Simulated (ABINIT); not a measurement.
Two runs on BaTiO3 (Pm-3m).

Symmetry: Pm-3m, No. 221, cubic system. The conventional cell has a = 4.006 Å, b = 4.006 Å, c = 4.006 Å, α = 90.00°, β = 90.00°, γ = 90.00°. Ba has 12 O at 2.83 Å nearest. Nearest to Ti lie 6 O at 2.00 Å. O has 2 Ti at 2.00 Å and 4 Ba at 2.83 Å nearest. Farther neighbours and most contacts between anions are not listed.

```xyz
5
Lattice="4.0060 0.0000 0.0000 0.0000 4.0060 0.0000 0.0000 0.0000 4.0060" Properties=species:S:1:pos:R:3 pbc="T T T"
Ba    2.0030    2.0030    2.0030
Ti    0.0000    0.0000    0.0000
O     2.0030    0.0000    0.0000
O     0.0000    2.0030    0.0000
O     0.0000    0.0000    2.0030
```

The cell and positions come from the Crystallography Open Database and are kept as given unless a step says otherwise. Spin-orbit coupling is left out unless a run names it.

The first (ABINIT, G0W0 on LDA, norm-conserving files, 4×4×4 mesh, 140 bands, screening to 130.6 eV, Godby-Needs plasmon pole) moved the gap on the mesh from 1.71 eV to 3.29 eV.

**Question.** What gap does the second give (ABINIT, evGW on LDA, norm-conserving files, 4×4×4 mesh, 140 bands, screening to 130.6 eV, Godby-Needs plasmon pole, carried to self-consistency)?

4.34 eV, that is +1.05 eV from the first. Updating W too weakens the screening and widens the gap further.

The 4×4×4 mesh is coarse for this cell, which bears on the long-range parts of exchange and screening.

This is the ideal cubic cell; many perovskites, halides above all, are cubic only on average, and local tilts or off-centring can widen the gap.

Wall times in the study that this comes from, which may hold more runs than are used here (ABINIT, LDA, BaTiO3, 5 atoms, cutoff 38 Ha), all on 8 MPI ranks of Arm Neoverse V1, shared host:

| run | k-mesh | bands | screening cutoff | frequencies | runs | wall time |
| --- | --- | --- | --- | --- | --- | --- |
| SCF | 6×6×6 | – | – | – | 1 | 24 s |
| states at fixed density | 4×4×4 | 148 | – | – | 1 | 2.7 min |
| screening | 4×4×4 | 140 | 4.8 Ha | plasmon pole | 1 | 54 s |
| G0W0 self-energy | 4×4×4 | 140 | 4.8 Ha | plasmon pole | 1 | 17 s |
| screening, one cycle | 4×4×4 | 140 | 4.8 Ha | plasmon pole | 8 | 15 to 40 s each |
| evGW self-energy, one cycle | 4×4×4 | 140 | 4.8 Ha | plasmon pole | 4 | 9.3 to 9.4 min each |

Each time is that of one step. Some steps read the files of earlier runs, which need not all be listed here.

[Paths, hosts, dates, memory and timing lines, banners, echoed tables and standing remarks are left out of the program output.]

[Logs are printed without paths, hosts, clocks, repeated set-up lines and the standing remarks that a program may print on its own settings, such as how far it seeks lower states.]

[Runs of the session that timed out or met a known fault of the program may be left out.]

[Hosts, paths, dates, database ids (printed as entryN), source tags and the programs' standing remarks are cut or masked in the printed files.]

[G0W0 gaps are taken among the corrected bands and points alone; a level outside them can change the order at an edge.]

[Where the unnamed code stands beside ABINIT at settings called matched, ABINIT's density can come from a denser mesh and the files from another edition; pairs whose starting gaps differed by over 0.03 eV were left out, so agreement reads better than it is.]
